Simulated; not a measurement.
# Rb2PtF6 (P-3m1): V_Rb, q = 0

Wanted: the geometry of V_Rb at charge 0 in Rb2PtF6 (P-3m1), and the states that it brings. We take a cell of 54 host atoms with 1 Rb taken out.

Calculated with an electronic-structure code; plane-wave PAW DFT, PBEsol; relaxation and single points of a defect supercell.

## (1) Set-up

The cell holds 53 atoms: 11 Rb, 6 Pt and 36 F. Its edges and angles: a = 10.302 Å, b = 10.302 Å, c = 9.618 Å, α = 90.0°, β = 90.0°, γ = 120.0°. It derives from Rb2PtF6 (space group P-3m1). Nearest the centre at fractional (0.333, 0.333, 0.358): F21 at 2.99 Å, F25 at 2.99 Å, F19 at 2.99 Å, F15 at 2.99 Å, F9 at 2.99 Å, F12 at 2.99 Å, F13 at 2.99 Å, F11 at 2.99 Å.

Known beforehand: the electronic dielectric constant, (2.49, 2.49, 2.36), and the static one, (6.36, 6.36, 7.24), computed on the host (DFPT, PBEsol).

The cell's shortest repeat is 9.6 Å.

The total moment is held at 1 μB.

## (2) Geometry, PBEsol

Random displacements of about 0.05 Å break the site symmetry at the start, so that the relaxation can reach a distorted minimum if there is one. Forces are taken at one point at (¼, ¼, ¼). The electron count is odd, so at least one spin is unpaired; this run locks the moment at 1 μB.

A first try with fixed occupations did not converge (60 cycles in all, 91 s). This run has a Fermi–Dirac width of 0.01 eV.

q0_M1.relax_smeared/input.yaml

```yaml
crystal:
  lattice:
    - [8.92193332, 5.15108055, 0.0]
    - [-8.92193327, 5.15108064, 0.0]
    - [0.0, 0.0, 9.61846261]
  atoms:
    - { symbol: Rb, position: [0.0, 0.66666667, 0.35756241] }
    - { symbol: Rb, position: [0.66666667, 0.0, 0.35756241] }
    - { symbol: Rb, position: [0.0, 0.33333333, 0.14243759] }
    - { symbol: Rb, position: [0.33333333, 0.0, 0.14243759] }
    - { symbol: Rb, position: [0.66666667, 0.66666667, 0.14243759] }
    - { symbol: Pt, position: [0.0, 0.0, 0.0] }
    - { symbol: Pt, position: [0.33333333, 0.66666667, 0.0] }
    - { symbol: Pt, position: [0.66666667, 0.33333333, 0.0] }
    - { symbol: F, position: [0.0, 0.15894528, 0.39040639] }
    - { symbol: F, position: [0.33333333, 0.82561195, 0.39040639] }
    - { symbol: F, position: [0.66666667, 0.49227862, 0.39040639] }
    - { symbol: F, position: [0.17438805, 0.50772138, 0.39040639] }
    - { symbol: F, position: [0.50772138, 0.17438805, 0.39040639] }
    - { symbol: F, position: [0.84105472, 0.84105472, 0.39040639] }
    - { symbol: F, position: [0.15894528, 0.0, 0.39040639] }
    - { symbol: F, position: [0.49227862, 0.66666667, 0.39040639] }
    - { symbol: F, position: [0.82561195, 0.33333333, 0.39040639] }
    - { symbol: F, position: [0.0, 0.84105472, 0.10959361] }
    - { symbol: F, position: [0.33333333, 0.50772138, 0.10959361] }
    - { symbol: F, position: [0.66666667, 0.17438805, 0.10959361] }
    - { symbol: F, position: [0.15894528, 0.15894528, 0.10959361] }
    - { symbol: F, position: [0.49227862, 0.82561195, 0.10959361] }
    - { symbol: F, position: [0.82561195, 0.49227862, 0.10959361] }
    - { symbol: F, position: [0.17438805, 0.66666667, 0.10959361] }
    - { symbol: F, position: [0.50772138, 0.33333333, 0.10959361] }
    - { symbol: F, position: [0.84105472, 0.0, 0.10959361] }
    - { symbol: Rb, position: [0.0, 0.66666667, 0.85756241] }
    - { symbol: Rb, position: [0.33333333, 0.33333333, 0.85756241] }
    - { symbol: Rb, position: [0.66666667, 0.0, 0.85756241] }
    - { symbol: Rb, position: [0.0, 0.33333333, 0.64243759] }
    - { symbol: Rb, position: [0.33333333, 0.0, 0.64243759] }
    - { symbol: Rb, position: [0.66666667, 0.66666667, 0.64243759] }
    - { symbol: Pt, position: [0.0, 0.0, 0.5] }
    - { symbol: Pt, position: [0.33333333, 0.66666667, 0.5] }
    - { symbol: Pt, position: [0.66666667, 0.33333333, 0.5] }
    - { symbol: F, position: [0.0, 0.15894528, 0.89040639] }
    - { symbol: F, position: [0.33333333, 0.82561195, 0.89040639] }
    - { symbol: F, position: [0.66666667, 0.49227862, 0.89040639] }
    - { symbol: F, position: [0.17438805, 0.50772138, 0.89040639] }
    - { symbol: F, position: [0.50772138, 0.17438805, 0.89040639] }
    - { symbol: F, position: [0.84105472, 0.84105472, 0.89040639] }
    - { symbol: F, position: [0.15894528, 0.0, 0.89040639] }
    - { symbol: F, position: [0.49227862, 0.66666667, 0.89040639] }
    - { symbol: F, position: [0.82561195, 0.33333333, 0.89040639] }
    - { symbol: F, position: [0.0, 0.84105472, 0.60959361] }
    - { symbol: F, position: [0.33333333, 0.50772138, 0.60959361] }
    - { symbol: F, position: [0.66666667, 0.17438805, 0.60959361] }
    - { symbol: F, position: [0.15894528, 0.15894528, 0.60959361] }
    - { symbol: F, position: [0.49227862, 0.82561195, 0.60959361] }
    - { symbol: F, position: [0.82561195, 0.49227862, 0.60959361] }
    - { symbol: F, position: [0.17438805, 0.66666667, 0.60959361] }
    - { symbol: F, position: [0.50772138, 0.33333333, 0.60959361] }
    - { symbol: F, position: [0.84105472, 0.0, 0.60959361] }
  host:
    repeats: [1, 1, 2]
    atoms:
      - { symbol: Rb, position: [0.0, 0.66666667, 0.71512482] }
      - { symbol: Rb, position: [0.33333333, 0.33333333, 0.71512482] }
      # ... 25 more atoms of the perfect host
basis:
  ecutwfc: 420
  xc_grid: 2
hamiltonian:
  xc: pbesol
kpoints:
  mp_grid: { grid: [1, 1, 1], shift: [0.25, 0.25, 0.25] }
magnetization:
  spin_polarized: true
  initial_magnetization: 1
  spin_locking: { lock_magnetization: hard }
scf:
  occupations: { method: fermi_dirac, width: 0.01 }
  max_iter: 60
output:
  forces: true
  charged_corrections:
    epsilon: [2.49, 2.49, 2.36]
    static_epsilon: [6.36, 6.36, 7.24]
    defect_position: [0.333333, 0.333333, 0.355488]
relax:
  f_tol: 0.02
  max_steps: 80
  random_displacement: { amplitude: 0.05, seed: 6876 }
checkpoint:
  write: "../q0_M1.relax_smeared.run"
  compress: false
  write_wavefunctions: true
  write_every: 100000
```

On the command line:

```sh
> dft run input.yaml --threads 4 --pin off --max-ram 6594MiB --backend cpu --events-out ev --progress --plain --runs-dir out
```

Numbers of over 12 decimals in the logs are rounded to 6 here.

Output:

```text
[... repeated set-up lines and file paths are left out, and long positions are rounded to six places ...]
Engine: dft, aarch64-unknown-linux-gnu
Pseudopotentials: kind: paw
Pseudopotential: Rb, paw, valence charge 9, recommended cutoff 420 eV (normal), Rb.paw
Pseudopotential: Pt, paw, valence charge 18, recommended cutoff 420 eV (normal), Pt.paw
Pseudopotential: F, paw, valence charge 7, recommended cutoff 420 eV (normal), F.paw
Functional definition: PBEsol
  exchange = pbesol_x
  correlation = pbesol_c
Crystal: 53 atoms, lattice volume = 884.083 Å³
Basis set: ecut = 420 eV, 17277 PW (Γ), exchange–correlation on 144×144×144 points (8 copies of the dense FFT grid, shifted against one another)
Bands: 283, of which v1, the nominal top of the filled ones, is band 230 counted from 1 (229 counted from 0)
Symmetry: 1 space group operations
k-points: 1
Non-local potential: Rb, projectors of the file, l = 0: 3, l = 1: 2, l = 2: 2
Non-local potential: Pt, projectors of the file, l = 0: 3, l = 1: 2, l = 2: 2, l = 3: 1
Non-local potential: F, projectors of the file, l = 0: 2, l = 1: 2, l = 2: 1
PAW form: soft (Blöchl's): semilocal exchange-correlation on the pseudo side does not see the compensation charge
PAW frozen core: Rb, regenerated for the run's functional, and the local potential with it (the file was generated under x = pbe(κ = 0.804, μ = 0.219515), c = pbe(β = 0.066725))
PAW frozen core: Pt, regenerated for the run's functional, and the local potential with it (the file was generated under x = pbe(κ = 0.804, μ = 0.219515), c = pbe(β = 0.066725))
PAW frozen core: F, regenerated for the run's functional, and the local potential with it (the file was generated under x = pbe(κ = 0.804, μ = 0.219515), c = pbe(β = 0.066725))
PAW one-centre angular grid: Rb, 110 points (default); XC on 64 Gauss nodes
PAW one-centre angular grid: Pt, 590 points (default); XC on 64 Gauss nodes
PAW one-centre angular grid: F, 110 points (default); XC on 64 Gauss nodes
Initial density: superposition of atomic densities (chi_scale 0.1, normalization cell, long waves kept (reshape's long-wave potential 0.43 eV rms))
Starting moments: Σ|m| = 1 μB on 53 of 53 sites
Initial wavefunctions: pseudopotential atomic-orbital guess
Functional: x = pbesol(κ = 0.804, μ = 0.123457), c = pbesol(β = 0.046)
SCF iter   1: F=—  HF=-138559.180663 eV  |F-HF|=—  |Δ(HF+E_count)|=         —  Δρ=7.26e-2 (↑7.26e-2 ↓7.23e-2)  dr2=1.51e2  dr2_m=6.15e-2  M=1.000 μB ∫|m|=1.027 μB  β_m=0.30  ethr=3.10e-3  ⟨swp⟩=5.0  Hψ=2012  notcnv=0  defer=80
preconditioner: auto → Kerker (q_TF=auto, 2.446 Å⁻¹)  [metal: Δε(μ)=0.015 eV  Ē_g=13.267 eV  σ=0.010 eV  W_gap=0.35  n_scr=216 (ndim 8)  ℏωp=24.6 eV  f_vac=0.044  D(μ)=49.87/eV (n_scr^D=464)]
spin=Collinear: Kerker preconditioning applied to the charge; magnetization (m = ρ↑ − ρ↓) channel mixes plain (no charge-response kernel on spin).
SCF iter   2: F=—  HF=-138518.487932 eV  |F-HF|=—  |Δ(HF+E_count)|=    4.07e1  Δρ=3.66e-2 (↑3.66e-2 ↓3.60e-2)  dr2=5.27e1  dr2_m=3.40e-2  M=1.000 μB ∫|m|=1.032 μB  β_m=0.43  ethr=3.10e-3  ⟨swp⟩=2.0  Hψ=1050  notcnv=0  defer=98
SCF iter   3: F=—  HF=-138513.813318 eV  |F-HF|=—  |Δ(HF+E_count)|=    4.67e0  Δρ=1.60e-2 (↑1.58e-2 ↓1.60e-2)  dr2=1.89e1  dr2_m=1.30e-2  M=1.000 μB ∫|m|=1.037 μB  β_m=0.72  ethr=3.10e-3  ⟨swp⟩=3.0  Hψ=896  notcnv=0  defer=98
SCF iter   4: F=—  HF=-138516.596422 eV  |F-HF|=—  |Δ(HF+E_count)|=    2.78e0  Δρ=5.29e-3 (↑5.29e-3 ↓5.28e-3)  dr2=3.84e0  dr2_m=2.25e-3  M=1.000 μB ∫|m|=1.038 μB  β_m=0.86  ethr=3.10e-3  ⟨swp⟩=3.0  Hψ=996  notcnv=0  defer=92
SCF iter   5: F=—  HF=-138515.671954 eV  |F-HF|=—  |Δ(HF+E_count)|=   9.24e-1  Δρ=4.07e-3 (↑3.75e-3 ↓4.07e-3)  dr2=1.34e0  dr2_m=4.40e-3  M=1.000 μB ∫|m|=1.046 μB  β_m=0.93  ethr=8.37e-4  ⟨swp⟩=2.0  Hψ=886  notcnv=0  defer=92
SCF iter   6: F=—  HF=-138515.743245 eV  |F-HF|=—  |Δ(HF+E_count)|=   7.13e-2  Δρ=2.07e-3 (↑1.91e-3 ↓2.07e-3)  dr2=4.77e-1  dr2_m=1.12e-3  M=1.000 μB ∫|m|=1.040 μB  β_m=0.96  ethr=2.91e-4  ⟨swp⟩=3.0  Hψ=808  notcnv=0  defer=92
SCF iter   7: F=—  HF=-138515.715314 eV  |F-HF|=—  |Δ(HF+E_count)|=         —  Δρ=1.86e-3 (↑1.82e-3 ↓1.86e-3)  dr2=2.46e-1  dr2_m=2.59e-4  M=1.000 μB ∫|m|=1.034 μB  β_m=0.96  ethr=1.04e-4  ⟨swp⟩=2.0  Hψ=1049  notcnv=0  defer=92
SCF iter   8: F=—  HF=-138515.680670 eV  |F-HF|=—  |Δ(HF+E_count)|=   3.46e-2  Δρ=1.13e-3 (↑9.01e-4 ↓1.13e-3)  dr2=4.01e-2  dr2_m=4.40e-4  M=1.000 μB ∫|m|=1.033 μB  β_m=0.98  ethr=5.35e-5  ⟨swp⟩=4.0  Hψ=918  notcnv=0  defer=92
SCF iter   9: F=—  HF=-138515.698107 eV  |F-HF|=—  |Δ(HF+E_count)|=   1.74e-2  Δρ=1.20e-3 (↑7.36e-4 ↓1.20e-3)  dr2=3.40e-2  dr2_m=1.65e-3  M=1.000 μB ∫|m|=1.033 μB  β_m=0.82  ethr=8.73e-6  ⟨swp⟩=4.0  Hψ=1067  notcnv=0  defer=92
SCF iter  10: F=—  HF=-138515.699795 eV  |F-HF|=—  |Δ(HF+E_count)|=   1.69e-3  Δρ=6.51e-4 (↑1.96e-4 ↓6.51e-4)  dr2=9.10e-3  dr2_m=7.01e-4  M=1.000 μB ∫|m|=1.033 μB  β_m=0.71  ethr=7.40e-6  ⟨swp⟩=4.0  Hψ=1043  notcnv=0  defer=92
SCF iter  11: F=—  HF=-138515.701922 eV  |F-HF|=—  |Δ(HF+E_count)|=   2.13e-3  Δρ=1.36e-4 (↑1.01e-4 ↓1.36e-4)  dr2=6.59e-4  dr2_m=1.59e-5  M=1.000 μB ∫|m|=1.033 μB  β_m=0.71  ethr=1.98e-6  ⟨swp⟩=4.0  Hψ=710  notcnv=0  defer=92
SCF iter  12: F=—  HF=-138515.702739 eV  |F-HF|=—  |Δ(HF+E_count)|=   8.18e-4  Δρ=8.67e-5 (↑4.93e-5 ↓8.67e-5)  dr2=2.05e-4  dr2_m=8.49e-6  M=1.000 μB ∫|m|=1.033 μB  β_m=0.68  ethr=1.44e-7  ⟨swp⟩=2.0  Hψ=945  notcnv=0  defer=92
SCF iter  13: F=—  HF=-138515.702921 eV  |F-HF|=—  |Δ(HF+E_count)|=   1.82e-4  Δρ=4.59e-5 (↑2.75e-5 ↓4.59e-5)  dr2=5.25e-5  dr2_m=2.10e-6  M=1.000 μB ∫|m|=1.033 μB  β_m=0.66  ethr=4.48e-8  ⟨swp⟩=2.0  Hψ=808  notcnv=0  defer=92
SCF iter  14: F=—  HF=-138515.702945 eV  |F-HF|=—  |Δ(HF+E_count)|=   2.34e-5  Δρ=2.59e-5 (↑1.30e-5 ↓2.59e-5)  dr2=1.46e-5  dr2_m=9.88e-7  M=1.000 μB ∫|m|=1.033 μB  β_m=0.67  ethr=1.14e-8  ⟨swp⟩=2.0  Hψ=906  notcnv=0  defer=92
SCF iter  15: F=—  HF=-138515.702946 eV  |F-HF|=—  |Δ(HF+E_count)|=   1.57e-6  Δρ=1.02e-5 (↑6.34e-6 ↓1.02e-5)  dr2=2.26e-6  dr2_m=1.21e-7  M=1.000 μB ∫|m|=1.033 μB  β_m=0.65  ethr=3.17e-9  ⟨swp⟩=2.0  Hψ=769  notcnv=0  defer=92
SCF iter  16: F=—  HF=-138515.702946 eV  |F-HF|=—  |Δ(HF+E_count)|=   9.56e-8  Δρ=9.86e-6 (↑3.74e-6 ↓9.86e-6)  dr2=1.81e-6  dr2_m=1.51e-7  M=1.000 μB ∫|m|=1.033 μB  β_m=0.62  ethr=4.93e-10  ⟨swp⟩=1.0  Hψ=1518  notcnv=0
SCF iter  17: F=—  HF=-138515.702946 eV  |F-HF|=—  |Δ(HF+E_count)|=   1.38e-8  Δρ=6.36e-6 (↑2.15e-6 ↓6.36e-6)  dr2=7.92e-7  dr2_m=7.25e-8  M=1.000 μB ∫|m|=1.033 μB  β_m=0.81  ethr=3.94e-10  ⟨swp⟩=2.0  Hψ=1021  notcnv=0
SCF iter  18: F=—  HF=-138515.702946 eV  |F-HF|=—  |Δ(HF+E_count)|=   3.87e-8  Δρ=7.67e-6 (↑8.98e-7 ↓7.67e-6)  dr2=1.38e-6  dr2_m=1.14e-7  M=1.000 μB ∫|m|=1.033 μB  β_m=0.69  ethr=1.72e-10  ⟨swp⟩=2.0  Hψ=1031  notcnv=0
SCF iter  19: F=-138515.702946 eV  HF=-138515.702946 eV  |F-HF|=3.07e-7  |Δ(HF+E_count)|=   2.46e-8  Δρ=3.80e-6 (↑5.73e-7 ↓3.80e-6)  dr2=3.35e-7  dr2_m=2.96e-8  M=1.000 μB ∫|m|=1.033 μB  ethr=1.72e-10  ⟨swp⟩=1.5  Hψ=575  notcnv=0
SCF 1 converged in 19 iterations: F = -138515.702946 eV  dr2 = 3.35e-7
  greatest PAW one-centre occupation: 1.000 electrons in one spin orbital (limit 2), on the Pt atom at site 32 (counted from 0), in its partial waves of l = 0
relax step   1: F+E_penalty+E_count = -138515.70294605 eV  Δ(F+E_penalty+E_count) = +0.000e0 eV  max|allowed force component| = 4.043e0 eV/Å  Δτ_max = 0.0000 Å  (19 SCF iters, dr2 threshold 1.00e-5 eV, accepted)
[... the SCF cycles and remarks between the steps are left out from here to the last step ...]
relax step   2: F+E_penalty+E_count = -138516.78521463 eV  Δ(F+E_penalty+E_count) = -1.082e0 eV  max|allowed force component| = 6.036e-1 eV/Å  Δτ_max = 0.1941 Å  (12 SCF iters, dr2 threshold 1.00e-4 eV, accepted)
relax step   3: F+E_penalty+E_count = -138516.88806771 eV  Δ(F+E_penalty+E_count) = -1.029e-1 eV  max|allowed force component| = 1.576e-1 eV/Å  Δτ_max = 0.0763 Å  (10 SCF iters, dr2 threshold 2.28e-5 eV, accepted)
relax step   4: F+E_penalty+E_count = -138516.89863370 eV  Δ(F+E_penalty+E_count) = -1.057e-2 eV  max|allowed force component| = 1.281e-2 eV/Å  Δτ_max = 0.0320 Å  (11 SCF iters, dr2 threshold 1.55e-6 eV, accepted)
iter 1 solved again at ethr=1.00e-12 eV; its pass at ethr=3.10e-3 eV (dr2=2.91e-10 eV) is discarded
SCF iter   1: F=—  HF=-138516.898634 eV  |F-HF|=—  |Δ(HF+E_count)|=         —  Δρ=1.07e-7 (↑7.12e-8 ↓1.07e-7)  dr2=2.89e-10  dr2_m=1.11e-11  M=1.000 μB ∫|m|=1.029 μB  β_m=0.65  ethr=1.00e-12  ⟨swp⟩=2.0  Hψ=2030  notcnv=0  defer=82
SCF iter   2: F=-138516.898634 eV  HF=-138516.898634 eV  |F-HF|=1.14e-9  |Δ(HF+E_count)|=  1.75e-10  Δρ=2.49e-7 (↑5.17e-8 ↓2.49e-7)  dr2=1.38e-9  dr2_m=1.24e-10  M=1.000 μB ∫|m|=1.029 μB  ethr=1.00e-12  ⟨swp⟩=1.0  Hψ=1140  notcnv=0
SCF 5 converged in 2 iterations: F = -138516.898634 eV  dr2 = 1.38e-9
relax step   5: F+E_penalty+E_count = -138516.89863371 eV  Δ(F+E_penalty+E_count) = -1.147e-8 eV  max|allowed force component| = 1.280e-2 eV/Å  Δτ_max = 0.0000 Å  (2 SCF iters, accepted)
NSCF: frozen V_eff on 1 k-points
the band table was solved once a step of the walk had ended and its energy, with any forces and stress, was formed, with the checks that follow a solve (2212 applications of the Hamiltonian). They found nothing against the state; [...]
SCF converged after 2 iterations
Magnetization: 1.0000 μB (230.0000 up, 229.0000 down)
Absolute magnetization: 1.0297 μB (∫|ρ↑−ρ↓|, with the PAW one-centre terms)
Spin contamination: 0.0001 ħ² per cell (⟨S²⟩ above its minimum at these occupations)
Per-site moments (μB) at R_I (Å): [(7.08707433711609e-5, 1.200570), (6.862555715121075e-5, 1.200686), (1.0020941278171922e-5, 1.180489), [... 50 left out ...]
Free energy (F): -138516.898634 eV
Harris-Foulkes:  -138516.898634 eV  (|F-HF|=1.14e-9)
Internal energy: -138516.876511 eV  (E = F + TS)
E sigma→0 (E₀):  -138516.887573 eV
Entropy (-TS):   -0.022122 eV (-0.417 meV/atom)
Fermi energy:    3.732618 (↑ 5.083285, ↓ 3.732618) eV
--- Per-component energies (eV) ---
  E_band       = -4826.133968
  E_kinetic    = 13312.404723
  E_local      = -50773.876677  (includes V_loc(G=0)·N_el)
  E_nonlocal   = 5793.314461
  E_hartree    = 19142.613962
  E_xc         = -5794.999773
  E_vxc        = -6937.551970  (∫ρ·V_xc dr)
  E_paw        = -91112.220439  (= ΣΔE_a)
  E_vpaw       = -4505.725466  (= ΣTr[D̂ρ^β])
  E_aug_tail   = 0.072516  (compensation charges beyond the density's cutoff)
  E_ewald      = -29088.795483
  E_core_change = 4.610200  (= ΣΔE_core)
  E_smearing   = -0.022122  (= −TS)
  E_closure    = -0.000000  (closes the sum)
  Σ components = -138516.898634   (vs F -138516.898634, Δ=0.00e0)
--- Forces (eV/Å), atoms counted from 1 ---
  atom   1  Rb    -0.00160836     0.00196086     0.00611661
  atom   2  Rb     0.00107668     0.00081487     0.00458454
  [... 6 atoms left out ...]
  atom   9  F     -0.00602662    -0.00130778    -0.00579638
  [... 1 atom left out ...]
  atom  11  F      0.00388834    -0.00076935    -0.00165485
  atom  12  F     -0.00128837     0.00220523    -0.00011796
  atom  13  F      0.00161467     0.00448964    -0.00085911
  [... 1 atom left out ...]
  atom  15  F     -0.00002031     0.00144562    -0.00023236
  atom  16  F      0.00267221     0.00277776    -0.00331562
  [... 2 atoms left out ...]
  atom  19  F      0.00121707    -0.00240302     0.00980472
  [... 1 atom left out ...]
  atom  21  F      0.00056570     0.00613614     0.00934947
  [... 3 atoms left out ...]
  atom  25  F     -0.00646427    -0.00489968     0.00861110
  [... 22 atoms left out ...]
  atom  48  F      0.00124431    -0.01138875    -0.00303717
  [... 5 atoms left out ...]
  max |Σ_I F_I| component: 7.49e-6 eV/Å
--- Band table (eV) ---
  k-point 0 ↑: bands = ["-95.4815", "-95.4802", "-95.4794", "-95.4146", [... 275 left out ...] "13.9883", "13.9893", "14.0995", "14.1087"]
  k-point 0 ↓: bands = ["-95.4230", "-95.4221", "-95.4214", "-95.3713", [... 275 left out ...] "13.9937", "13.9946", "14.1045", "14.1129"]
--- Relaxed structure (5 steps of the walk, 5 accepted, 0 SCFs on fresh bases) ---
  F+E_penalty+E_count = -138516.89863371 eV   max|allowed force component| = 1.280e-2 eV/Å
  atoms:
    - { symbol: Rb, position: [-0.000110, 0.667162, 0.352367] }
    - { symbol: Rb, position: [0.666830, 0.000749, 0.352601] }
    [... 6 atoms left out ...]
    - { symbol: F, position: [-0.009490, 0.150853, 0.393752] }
    [... 1 atom left out ...]
    - { symbol: F, position: [0.677000, 0.494189, 0.393658] }
    - { symbol: F, position: [0.173910, 0.517835, 0.392767] }
    - { symbol: F, position: [0.517043, 0.174421, 0.392977] }
    [... 1 atom left out ...]
    - { symbol: F, position: [0.149768, -0.009463, 0.393453] }
    - { symbol: F, position: [0.493538, 0.677756, 0.393325] }
    [... 2 atoms left out ...]
    - { symbol: F, position: [0.333198, 0.513828, 0.103805] }
    [... 1 atom left out ...]
    - { symbol: F, position: [0.152737, 0.153269, 0.104581] }
    [... 3 atoms left out ...]
    - { symbol: F, position: [0.513845, 0.333922, 0.104889] }
    [... 22 atoms left out ...]
    - { symbol: F, position: [0.148174, 0.148536, 0.617624] }
    [... 5 atoms left out ...]
```

The job ended after 3 min (4 threads of Arm Neoverse V2, shared host; peak memory 2.8 GiB).

Relaxation path:

```
step  energy less that of the first step (eV)  largest force component (eV/Å)
   1                                   0.0000                          4.0430
   2                                  -1.0823                          0.6036
   3                                  -1.1851                          0.1576
   4                                  -1.1957                          0.0128
   5                                  -1.1957                          0.0128
```

The atoms that moved most (Å, from the sites as typed, ahead of the random displacement, the mean shift of all atoms taken out):

```
atom      dx      dy     dz  length
 Rb5  -0.002  -0.194  0.139   0.238
 Rb3   0.166   0.097  0.136   0.236
 Rb4  -0.166   0.095  0.137   0.236
 F48   0.002  -0.111  0.076   0.135
 F52   0.099   0.055  0.071   0.133
 F46  -0.097   0.057  0.068   0.131
 F16  -0.082   0.061  0.027   0.106
 F11   0.080   0.061  0.030   0.105
```

The largest force component ends at 0.0128 eV/Å, within the tolerance of 0.02 eV/Å. The energy fell by 1.20 eV, counted from the randomly displaced start.

Neighbours of the ideal centre at the end:

```
atom  distance (Å)
 F25         3.058
 F21         3.061
 F19         3.069
 F13         3.078
 F15         3.080
  F9         3.081
 F11         3.088
 F12         3.090
 F16         3.095
 F52         3.141
 F46         3.143
 F48         3.145
```

[end of part 1 of 2]

[Logs are printed without paths, hosts, clocks, repeated set-up lines and the standing remarks that a program may print on its own settings, such as how far it seeks lower states.]

[Hosts, paths, dates, database ids (printed as entryN), source tags and the programs' standing remarks are cut or masked in the printed files.]

[A defect's name tells the site on which it was built; relaxed atoms can leave that site.]

[For some hosts the program warned that the k-mesh of the response run may be too coarse for force constants and the static dielectric constant; such warnings are not shown here.]
